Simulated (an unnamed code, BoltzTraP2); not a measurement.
## Carriers in CdS (Greenockite)

Aim: where do the bands of CdS (Greenockite) have their extrema, how heavy are electrons and holes, and what Seebeck coefficient follows?

Program: the unnamed code. Level of theory: DFT PBE, scalar-relativistic, plane waves, PAW. Results are calculated unless marked as measured.

The database entry behind the starting cell differs from later determinations by our own check (about 0.35 % long), so it need not match the best structure at ambient conditions.

## Step 1: Starting point

It takes space group P6_3mc (No. 186, hexagonal). Conventional cell: a = 4.150 Å, b = 4.150 Å, c = 6.737 Å, α = 90.00°, β = 90.00°, γ = 120.00°. Cd has 4 S at 2.53 to 2.54 Å nearest. Nearest to S lie 4 Cd at 2.53 to 2.54 Å. Farther neighbours and most contacts between anions are not listed.

## Step 2: A first look on a coarse mesh

A coarse mesh with broad smearing shows cheaply whether there is a gap and how far the cell is from rest. The later settings follow from it.

input.yaml reads:

```yaml
crystal:
  lattice:
    - [4.15, 0.0, 0.0]
    - [-2.075, 3.594005, 0.0]
    - [0.0, 0.0, 6.737]
  atoms:
    - { symbol: Cd, position: [0.333333, 0.666667, 0.0] }
    - { symbol: Cd, position: [0.666667, 0.333333, 0.5] }
    - { symbol: S, position: [0.333333, 0.666667, 0.375] }
    - { symbol: S, position: [0.666667, 0.333333, 0.875] }
kpoints:
  mp_grid: { grid: [6, 6, 4] }
hamiltonian:
  xc: pbe
scf:
  occupations: { method: gaussian, width: 0.05 }
output:
  forces: true
  stress: true
  eigenvalues: true
```

The run is started by

```console
$ dft run input.yaml --threads 2 --pin off --max-ram 5120MiB --backend cpu --events-out ev --progress --plain --runs-dir out
```

Numbers of over 12 decimals in the logs are rounded to 6 here.

What it wrote:

```text
Warning: the atoms were moved onto the symmetric positions of the space group found under crystal.symmetry.tolerance 1.0e-5 (fractional; no operation is sought that the atoms, as they stand in a round, miss by more than twice it, and no atom is moved by as much as it), and the run uses the moved positions. Before a round's move an operation carried an atom to 4.15e-6 Å from where it should land, the largest such dist [...]
Engine: dft, x86_64-unknown-linux-gnu
Pseudopotentials: kind: paw
Pseudopotential: Cd, paw, valence charge 20, recommended cutoff 420 eV (normal), Cd.paw
Pseudopotential: S, paw, valence charge 6, recommended cutoff 420 eV (normal), S.paw
Functional definition: PBE
  parameter kappa = 0.804
  parameter beta = 0.066725
  exchange = pbe_x(kappa = kappa, mu = beta*pi^2/3)
  correlation = pbe_c(beta = beta)
Crystal: 4 atoms, lattice volume = 100.483 Å³
Basis set: ecut = 420 eV, 1973 PW (Γ), exchange–correlation on 60×60×96 points (8 copies of the dense FFT grid, shifted against one another)
Bands: 32, of which v1, the nominal top of the filled ones, is band 26 counted from 1 (25 counted from 0)
Symmetry: 12 space group operations
Space group: P63mc (ITA 186), of the structure as read, at distance tolerance 4.6e-5 Å
k-points: 21 of 144 (time reversal used)
Non-local potential: Cd, projectors of the file, l = 0: 3, l = 1: 2, l = 2: 2, l = 3: 1
Non-local potential: S, projectors of the file, l = 0: 2, l = 1: 2, l = 2: 2
PAW form: soft (Blöchl's): semilocal exchange-correlation on the pseudo side does not see the compensation charge
PAW one-centre angular grid: Cd, 590 points (default); XC on 64 Gauss nodes
PAW one-centre angular grid: S, 110 points (default); XC on 64 Gauss nodes
Initial density: superposition of atomic densities (neutral atoms: chi_scale 0, normalization atom), corrected by the library's trained network
Initial wavefunctions: pseudopotential atomic-orbital guess
Functional: x = pbe(κ = 0.804, μ = 0.219515), c = pbe(β = 0.066725)
SCF iter   1: F=—  HF=-18315.634573 eV  |F-HF|=—  |Δ(HF+E_count)|=         —  Δρ=5.99e-4  dr2=4.13e-4  ethr=1.77e-3  ⟨swp⟩=6.2  Hψ=2674  notcnv=0
preconditioner: auto → Resta (q_TF=auto, 2.445 Å⁻¹)  ε∞=4.7  [insulator: Δε(μ)=1.190 eV  Ē_g=11.628 eV  σ=0.050 eV  W_gap=1.00  n_scr=22 (ndim 8)  ℏωp=22.2 eV  f_vac=0.131  D(μ)=0.00/eV (n_scr^D=0)  ε∞_Penn≈4.7]
SCF iter   2: F=—  HF=-18315.636134 eV  |F-HF|=—  |Δ(HF+E_count)|=   1.56e-3  Δρ=3.01e-4  dr2=1.08e-4  ethr=7.93e-7  ⟨swp⟩=2.8  Hψ=1415  notcnv=0
SCF iter   3: F=—  HF=-18315.636202 eV  |F-HF|=—  |Δ(HF+E_count)|=   6.71e-5  Δρ=1.12e-4  dr2=1.05e-5  ethr=2.08e-7  ⟨swp⟩=2.0  Hψ=1009  notcnv=0
automatic band count: iteration 3 solves 31 bands in place of 32: the levels show a gap, and the empty bands left out lie too high to hold charge; the band table lists the bands solved (type scf.n_extra_bands for more)
SCF iter   4: F=—  HF=-18315.636317 eV  |F-HF|=—  |Δ(HF+E_count)|=   1.16e-4  Δρ=4.12e-5  dr2=1.61e-6  ethr=2.02e-8  ⟨swp⟩=2.0  Hψ=1014  notcnv=0
SCF iter   5: F=—  HF=-18315.636321 eV  |F-HF|=—  |Δ(HF+E_count)|=   3.42e-6  Δρ=9.39e-6  dr2=1.05e-7  ethr=3.10e-9  ⟨swp⟩=2.0  Hψ=1014  notcnv=0
SCF iter   6: F=-18315.636321 eV  HF=-18315.636321 eV  |F-HF|=6.10e-9  |Δ(HF+E_count)|=   1.75e-7  Δρ=2.82e-6  dr2=1.08e-8  ethr=1.92e-10  ⟨swp⟩=6.5  Hψ=2670  notcnv=0
SCF 1 converged in 6 iterations: F = -18315.636321 eV  dr2 = 1.08e-8
  greatest PAW one-centre occupation: 1.000 electrons in one spin orbital (limit 2), on the Cd atom at site 0 (counted from 0), in its partial waves of l = 0
SCF converged after 6 iterations
Free energy (F): -18315.636321 eV
Harris-Foulkes:  -18315.636321 eV  (|F-HF|=6.10e-9)
Internal energy: -18315.636321 eV  (E = F + TS)
E sigma→0 (E₀):  -18315.636321 eV
Fermi energy:    7.331049 eV
--- Per-component energies (eV) ---
  E_band       = -1020.648676
  E_kinetic    = 1223.489558
  E_local      = -8071.810008  (includes V_loc(G=0)·N_el)
  E_nonlocal   = 124.357400
  E_hartree    = 3706.049197
  E_xc         = -547.682632
  E_vxc        = -618.079091  (∫ρ·V_xc dr)
  E_paw        = -9367.647426  (= ΣΔE_a)
  E_vpaw       = -1090.710258  (= ΣTr[D̂ρ^β])
  E_aug_tail   = 0.000032  (compensation charges beyond the density's cutoff)
  E_ewald      = -5382.392441
  E_smearing   = -0.000000  (= −TS)
  E_closure    = -0.000000  (closes the sum)
  Σ components = -18315.636321   (vs F -18315.636321, Δ=0.00e0)
--- Forces (eV/Å), atoms counted from 1 ---
  atom   1  Cd     0.00000000    -0.00000000    -0.06715569
  atom   2  Cd    -0.00000000     0.00000000    -0.06715569
  atom   3  S      0.00000000    -0.00000000     0.06715554
  atom   4  S      0.00000000     0.00000000     0.06715554
  max |Σ_I F_I| component: 2.93e-7 eV/Å
--- Stress (GPa, compression-positive) ---
        1.867667       0.000000       0.000000
       -0.000000       1.867667       0.000000
        0.000000       0.000000       2.490295
  P = ⅓ Tr σ = 2.0752 GPa (20.752 kbar)
--- Band table (eV; the first three rows and the last of 21) ---
  k-point 0: bands = [... 22 lower, 5.9772, 6.6896, 6.7325, 6.7325, 7.9281, 9.5230, 13.1917, 13.1917, ... 1 higher]
  k-point 1: bands = [... 22 lower, 6.0815, 6.0815, 6.6150, 6.6150, 8.8124, 9.5958, 13.0355, 13.2613, ... 1 higher]
  k-point 2: bands = [... 22 lower, 6.3416, 6.3416, 6.3416, 6.3416, 9.5733, 9.5733, 12.9041, 12.9041, ... 1 higher]
  k-point 20: bands = [... 22 lower, 4.3589, 4.3589, 5.6308, 5.6308, 11.1202, 11.1202, 12.8230, 12.8230, ... 1 higher]
```

Wall time 1.7 s (2 threads of Intel Xeon Platinum 8488C (Sapphire Rapids), shared host); peak memory 0.37 GiB; 3.3 s of CPU time.

This step gave:

```yaml
free_energy: -18315.6363 eV
pressure: 2.075 GPa
energy_per_atom: -4578.9091 eV
volume_per_atom: 25.12 Å³
vbm_k: 0, 0, 0
cbm_k: 0, 0, 0
gap_on_the_ground_state_mesh: 1.196 eV
direct_gap_on_the_ground_state_mesh: 1.196 eV
```

Force by atom:

```
atom  x (eV/Å)  y (eV/Å)  z (eV/Å)    size
 Cd1    0.0000    0.0000   -0.0672  0.0672
 Cd2    0.0000    0.0000   -0.0672  0.0672
  S3    0.0000    0.0000    0.0672  0.0672
  S4    0.0000    0.0000    0.0672  0.0672
```

The cell starts compressed (2.1 GPa), and the mesh shows a gap of 1.20 eV.

## Step 3: Run at the given cell

The cell keeps its given size, so that the results do not carry the functional's error in volume. The ions relax in it.

input.yaml, the sections that differ from step 2:

```yaml
kpoints:
  mp_grid: { grid: [9, 9, 4] }
scf:
  occupations: { method: gaussian, width: 0.02 }
output:
  forces: true
  stress: true
  eigenvalues: true
  populations: true
relax:
  adjacent_minimum: "off"
  f_tol: 0.001
  max_steps: 60
# crystal, hamiltonian: as in step 2
```

What it wrote:

```text
[...]
Warning: output.stress: scf.convergence.dr2_threshold = 1e-9 eV (the default of a walk held to its f_tol) is looser than the 4e-10 eV advised for a printed stress (1e-10 eV for each atom of the cell: 4). What an SCF threshold leaves in a stress goes as its square root, and in the free energy as the threshold itself, and one threshold admits the most on a small cell: [figures from the program's tests cut] Every solve  [...]
[...]
Crystal: 4 atoms, lattice volume = 100.483 Å³
Basis set: ecut = 420 eV, 1973 PW (Γ), exchange–correlation on 60×60×96 points (8 copies of the dense FFT grid, shifted against one another)
Bands: 32, of which v1, the nominal top of the filled ones, is band 26 counted from 1 (25 counted from 0)
Symmetry: 12 space group operations
[...]
k-points: 36 of 324 (time reversal used)
[...]
SCF iter   1: F=—  HF=-18315.636735 eV  |F-HF|=—  |Δ(HF+E_count)|=         —  Δρ=6.21e-4  dr2=4.78e-4  ethr=1.77e-3  ⟨swp⟩=6.2  Hψ=4757  notcnv=0
[...]
SCF iter   6: F=-18315.638454 eV  HF=-18315.638454 eV  |F-HF|=1.39e-8  |Δ(HF+E_count)|=   1.99e-7  Δρ=3.61e-6  dr2=1.93e-8  ethr=1.92e-10  ⟨swp⟩=7.0  Hψ=4906  notcnv=0
SCF 1 converged in 6 iterations: F = -18315.638454 eV  dr2 = 1.93e-8
[...]
relax step   1: F+E_penalty+E_count = -18315.63845443 eV  Δ(F+E_penalty+E_count) = +0.000e0 eV  max|allowed force component| = 6.812e-2 eV/Å  Δτ_max = 0.0000 Å  (6 SCF iters, dr2 threshold 1.00e-7 eV, accepted)
[...]
iter 1 solved again at ethr=1.02e-7 eV; its pass at ethr=3.10e-3 eV (dr2=5.30e-5 eV) is discarded
[...]
SCF iter   4: F=-18315.639247 eV  HF=-18315.639247 eV  |F-HF|=3.31e-8  |Δ(HF+E_count)|=   1.91e-7  Δρ=5.66e-6  dr2=4.18e-8  ethr=5.58e-10  ⟨swp⟩=8.9  Hψ=4656  notcnv=0
SCF 2 converged in 4 iterations: F = -18315.639247 eV  dr2 = 4.18e-8
relax step   2: F+E_penalty+E_count = -18315.63924678 eV  Δ(F+E_penalty+E_count) = -7.924e-4 eV  max|allowed force component| = 2.694e-2 eV/Å  Δτ_max = 0.0042 Å  (4 SCF iters, dr2 threshold 2.90e-7 eV, accepted)
SCF iter   1: F=—  HF=-18315.639345 eV  |F-HF|=—  |Δ(HF+E_count)|=         —  Δρ=2.13e-4  dr2=2.70e-5  ethr=5.17e-7  ⟨swp⟩=3.0  Hψ=2661  notcnv=0  defer=61
[...]
SCF iter   4: F=-18315.639399 eV  HF=-18315.639399 eV  |F-HF|=1.92e-8  |Δ(HF+E_count)|=   1.31e-7  Δρ=4.17e-6  dr2=1.93e-8  ethr=8.73e-11  ⟨swp⟩=8.9  Hψ=4470  notcnv=0
SCF 3 converged in 4 iterations: F = -18315.639399 eV  dr2 = 1.93e-8
relax step   3: F+E_penalty+E_count = -18315.63939871 eV  Δ(F+E_penalty+E_count) = -1.519e-4 eV  max|allowed force component| = 6.318e-4 eV/Å  Δτ_max = 0.0028 Å  (4 SCF iters, dr2 threshold 4.54e-8 eV, accepted)
[...]
SCF iter   4: F=-18315.639399 eV  HF=-18315.639399 eV  |F-HF|=2.15e-10  |Δ(HF+E_count)|=   1.16e-9  Δρ=7.37e-7  dr2=2.03e-10  ethr=1.92e-12  ⟨swp⟩=4.0  Hψ=3728  notcnv=0
SCF 4 converged in 4 iterations: F = -18315.639399 eV  dr2 = 2.03e-10
relax step   4: F+E_penalty+E_count = -18315.63939872 eV  Δ(F+E_penalty+E_count) = -3.845e-9 eV  max|allowed force component| = 6.318e-4 eV/Å  Δτ_max = 0.0000 Å  (4 SCF iters, accepted)
SCF converged after 4 iterations
Free energy (F): -18315.639399 eV
[...]
Internal energy: -18315.639399 eV  (E = F + TS)
E sigma→0 (E₀):  -18315.639399 eV
Fermi energy:    7.329183 eV
[...]
--- Forces (eV/Å), atoms counted from 1 ---
  atom   1  Cd     0.00000000    -0.00000000    -0.00062908
  atom   2  Cd    -0.00000000     0.00000000    -0.00062908
  atom   3  S      0.00000000    -0.00000000     0.00063449
  atom   4  S      0.00000000     0.00000000     0.00063449
  max |Σ_I F_I| component: 1.08e-5 eV/Å
--- Stress (GPa, compression-positive) ---
        2.026000       0.000000       0.000000
       -0.000000       2.026000      -0.000000
        0.000000       0.000000       2.152939
  P = ⅓ Tr σ = 2.0683 GPa (20.683 kbar)
--- Band table (eV; the first three rows and the last of 36) ---
  k-point 0: bands = [... 22 lower, 5.9852, 6.6920, 6.7289, 6.7289, 7.9292, 9.5010, 13.1894, 13.1894, ... 2 higher]
  k-point 1: bands = [... 22 lower, 6.0881, 6.0881, 6.6134, 6.6134, 8.8104, 9.5770, 13.0252, 13.2574, ... 2 higher]
  k-point 2: bands = [... 22 lower, 6.3444, 6.3444, 6.3444, 6.3444, 9.5640, 9.5640, 12.8910, 12.8910, ... 2 higher]
  k-point 35: bands = [... 22 lower, 4.3443, 4.3443, 5.6404, 5.6404, 11.1229, 11.1229, 12.8436, 12.8436, ... 2 higher]
--- Relaxed structure (4 steps of the walk, 4 accepted, 0 SCFs on fresh bases) ---
  F+E_penalty+E_count = -18315.63939872 eV   max|allowed force component| = 6.318e-4 eV/Å
  atoms:
    - { symbol: Cd, position: [0.333333, 0.666667, -0.00103017] }
    - { symbol: Cd, position: [0.666667, 0.333333, 0.498970] }
    - { symbol: S, position: [0.333333, 0.666667, 0.376030] }
    - { symbol: S, position: [0.666667, 0.333333, 0.876030] }
--- Löwdin populations: 4 sites ---
  site symbol       q [e]
     0     Cd     18.7277
     1     Cd     18.7277
     2      S      7.0803
     3      S      7.0803
  spilling = 0.007387 (of n_electrons = 52.000000)
```

Wall time 11 s (2 threads); peak memory 0.46 GiB; 21 s of CPU time.

Step by step:

```
step  energy less that of the first step (eV)  largest force component (eV/Å)
   1                                   0.0000                          0.0681
   2                                  -0.0008                          0.0269
   3                                  -0.0009                          0.0006
   4                                  -0.0009                          0.0006
```

Forces are held to the 12 operations that the run works with; a distortion that breaks them can't arise in this run.

Final coordinates:

```xyz
4
Lattice="4.1500 0.0000 0.0000 -2.0750 3.5940 0.0000 0.0000 0.0000 6.7370" Properties=species:S:1:pos:R:3 pbc="T T T"
Cd    0.0000    2.3960   -0.0069
Cd    2.0750    1.1980    3.3616
S     0.0000    2.3960    2.5333
S     2.0750    1.1980    5.9018
```

Numbers from this step:

```yaml
free_energy: -18315.6394 eV
pressure: 2.068 GPa
energy_per_atom: -4578.9098 eV
gap_on_the_ground_state_mesh: 1.200 eV
direct_gap_on_the_ground_state_mesh: 1.200 eV
```

The relaxation ends 0.2 meV an atom lower, with a largest force component of 6.3e-4 eV/Å.

## Step 4: Band mesh and path

Transport needs the bands over the whole zone. They are solved at fixed density on 18×18×10 points, with empty bands.

input.yaml reads:

```yaml
crystal:
  lattice:
    - [4.1499997542, 0.0, 0.0]
    - [-2.0749998771, 3.5940052129, 0.0]
    - [0.0, 0.0, 6.737]
  atoms:
    - { symbol: Cd, position: [0.3333333333, 0.6666666667, -0.0010301667] }
    - { symbol: Cd, position: [0.6666666667, 0.3333333333, 0.4989698333] }
    - { symbol: S, position: [0.3333333333, 0.6666666667, 0.3760301667] }
    - { symbol: S, position: [0.6666666667, 0.3333333333, 0.8760301667] }
kpoints:
  mp_grid: { grid: [9, 9, 4] }
  band_path:
    path:
      - [[0.0, 0.0, 0.0], [0.5, 0.0, 0.0], [0.33333333, 0.33333333, 0.0], [0.0, 0.0, 0.0], [0.0, 0.0, 0.5], [0.5, 0.0, 0.5], [0.33333333, 0.33333333, 0.5], [0.0, 0.0, 0.5]]
      - [[0.5, 0.0, 0.5], [0.5, 0.0, 0.0]]
      - [[0.33333333, 0.33333333, 0.5], [0.33333333, 0.33333333, 0.0]]
    npoints: 8
hamiltonian:
  xc: pbe
scf:
  occupations: { method: gaussian, width: 0.01 }
  n_extra_bands: 10
output:
  eigenvalues: true
  boltztrap: { nscf_kmesh: [18, 18, 10] }
checkpoint:
  read: start.run
  write: ck
  compress: false
  write_wavefunctions: false
  write_every: 100000
```

What it wrote:

```text
Warning: checkpoint.read: basis.xc_grid differs: saved 2, current 1 (points along each axis for each point of the dense box; where the key is left out runs that use forces, runs that use the stress, dielectric runs by a finite field, finite-displacement phonons, runs of phonons.displacement_patterns under a GGA or a meta-GGA, phonons by method: dfpt, dielectric runs by the response, runs on support functions, runs on [...]
[...]
Crystal: 4 atoms, lattice volume = 100.483 Å³
Basis set: ecut = 420 eV, 1973 PW (Γ)
Bands: 36, of which v1, the nominal top of the filled ones, is band 26 counted from 1 (25 counted from 0)
Symmetry: 12 space group operations
[...]
k-points: 36 of 324 (time reversal used)
[...]
SCF iter   1: F=—  HF=-18315.639445 eV  |F-HF|=—  |Δ(HF+E_count)|=         —  Δρ=2.10e-6  dr2=1.39e-9  ethr=1.55e-7  ⟨swp⟩=3.1  Hψ=9148  notcnv=0
eigensolver tolerance schedule: the retry pair's looser diagonalisation over-reported the residual by 57866.47 of it (diagonalisation noise at an unbounded share of the residual, at the tolerance the schedule requests for it); recorded, not acted on — ethr = c·dr2/N_el stays at c = 1.0e-1
[...]
SCF iter   2: F=-18315.639445 eV  HF=-18315.639445 eV  |F-HF|=5.35e-10  |Δ(HF+E_count)|=   5.30e-8  Δρ=1.18e-6  dr2=5.06e-10  ethr=2.68e-12  ⟨swp⟩=4.7  Hψ=3777  notcnv=0
SCF 1 converged in 2 iterations: F = -18315.639445 eV  dr2 = 5.06e-10
[...]
NSCF: frozen V_eff on 75 k-points
[...]
SCF converged after 2 iterations
Free energy (F): -18315.639445 eV
[...]
Internal energy: -18315.639445 eV  (E = F + TS)
E sigma→0 (E₀):  -18315.639445 eV
Fermi energy:    7.329104 eV
[...]
--- Band table (eV; the first three rows and the last of 36) ---
  k-point 0: bands = [... 22 lower, 5.9852, 6.6920, 6.7289, 6.7289, 7.9292, 9.5010, 13.1894, 13.1894, ... 6 higher]
  k-point 1: bands = [... 22 lower, 6.0881, 6.0881, 6.6134, 6.6134, 8.8104, 9.5770, 13.0252, 13.2574, ... 6 higher]
  k-point 2: bands = [... 22 lower, 6.3444, 6.3444, 6.3444, 6.3444, 9.5640, 9.5640, 12.8910, 12.8910, ... 6 higher]
  k-point 35: bands = [... 22 lower, 4.3443, 4.3443, 5.6403, 5.6403, 11.1229, 11.1229, 12.8436, 12.8436, ... 6 higher]
```

The job ended after 23 s (2 threads; peak memory 0.64 GiB).

This step gave:

```
energy per atom : -4578.9099 eV
```

The electronic bands at the labelled points (eV, zero at the Fermi level of the run; v1 is the highest filled band, c1 the lowest empty one):

```
    point     v4     v3     v2     v1    c1    c2    c3    c4
        Γ  -1.34  -0.64  -0.60  -0.60  0.60  2.17  5.86  5.86
  halfway  -2.52  -1.94  -1.08  -0.97  2.37  3.39  4.90  5.80
        M  -3.19  -2.44  -1.86  -1.34  3.10  3.28  4.52  5.78
  halfway  -3.24  -2.74  -2.01  -1.80  3.71  4.09  4.37  5.83
        K  -3.64  -2.41  -2.41  -2.21  4.09  4.47  4.47  6.55
  halfway  -2.96  -2.24  -1.26  -1.20  2.79  3.91  4.96  5.22
        Γ  -1.34  -0.64  -0.60  -0.60  0.60  2.17  5.86  5.86
  halfway  -1.24  -1.24  -0.72  -0.72  1.48  2.25  5.70  5.93
        A  -0.98  -0.98  -0.98  -0.98  2.23  2.23  5.56  5.56
  halfway  -1.90  -1.90  -1.48  -1.48  3.21  3.21  4.80  4.80
        L  -1.92  -1.92  -1.89  -1.89  2.89  2.89  4.77  4.77
  halfway  -2.53  -2.53  -1.74  -1.74  3.42  3.42  5.10  5.10
        H  -2.98  -2.98  -1.69  -1.69  3.79  3.79  5.51  5.51
  halfway  -1.92  -1.92  -1.77  -1.77  3.54  3.54  4.81  4.81
        A  -0.98  -0.98  -0.98  -0.98  2.23  2.23  5.56  5.56
jump to L  -1.92  -1.92  -1.89  -1.89  2.89  2.89  4.77  4.77
  halfway  -2.70  -2.30  -1.68  -1.52  2.73  3.31  4.97  5.02
        M  -3.19  -2.44  -1.86  -1.34  3.10  3.28  4.52  5.78
jump to H  -2.98  -2.98  -1.69  -1.69  3.79  3.79  5.51  5.51
  halfway  -3.46  -2.46  -2.04  -2.04  4.17  4.17  4.52  6.12
        K  -3.64  -2.41  -2.41  -2.21  4.09  4.47  4.47  6.55
```

The electronic bands as a text plot (rows in eV, shown from -4.9 to 4.8 only):

```
    4.6 |     +++++ ++++                  +              + ++ + +
    4.2 |          +++++++                                    +++
    3.8 |         ++   +  +                  ++++++          +
    3.4 |   +++++++     ++ +          +     +      +++   ++++
    3.0 |  +  ++++        + +        + +++++          +    ++
    2.6 | + ++               +     ++                  + ++
    2.2 |+                 +  +++++                     +
    1.8 |  +                +    +
    1.3 | +                     +
    0.9 |+                   + +
    0.5 |                     +
    0.1 |
   -0.3 |
   -0.7 |***                ******
   -1.1 |* ****           ** * * ****                 ***
   -1.5 |**  ******     **  *****   ****             **   ***
   -1.9 | ***  *****   *   **    *   *****************   ******
   -2.3 |    *****  ***   **                *     *      ****  **
   -2.7 |  **     *** * ** *      *          ** **        *  **
   -3.1 |   ********   ****        ***         *      ***  ***
   -3.5 |    *      *** **        *   *              *        ***
   -3.9 |     ******   *         *     *           **
   -4.3 |    *      *******             *        **       *** ***
   -4.7 |**** ******       ******        ********        *****
         Γ      M    K        Γ   A       L    H       A|L M|H  K
```

On this path the gap is direct, 1.20 eV, with the valence top at Γ and the conduction bottom at Γ.

(Part 1 of 3 ends here.)

[Launcher and loader lines and one remark on files are left out of these logs.]

[Logs are printed without paths, hosts, clocks, repeated set-up lines and the standing remarks that a program may print on its own settings, such as how far it seeks lower states.]

[Hosts, paths, dates, database ids (printed as entryN), source tags and the programs' standing remarks are cut or masked in the printed files.]
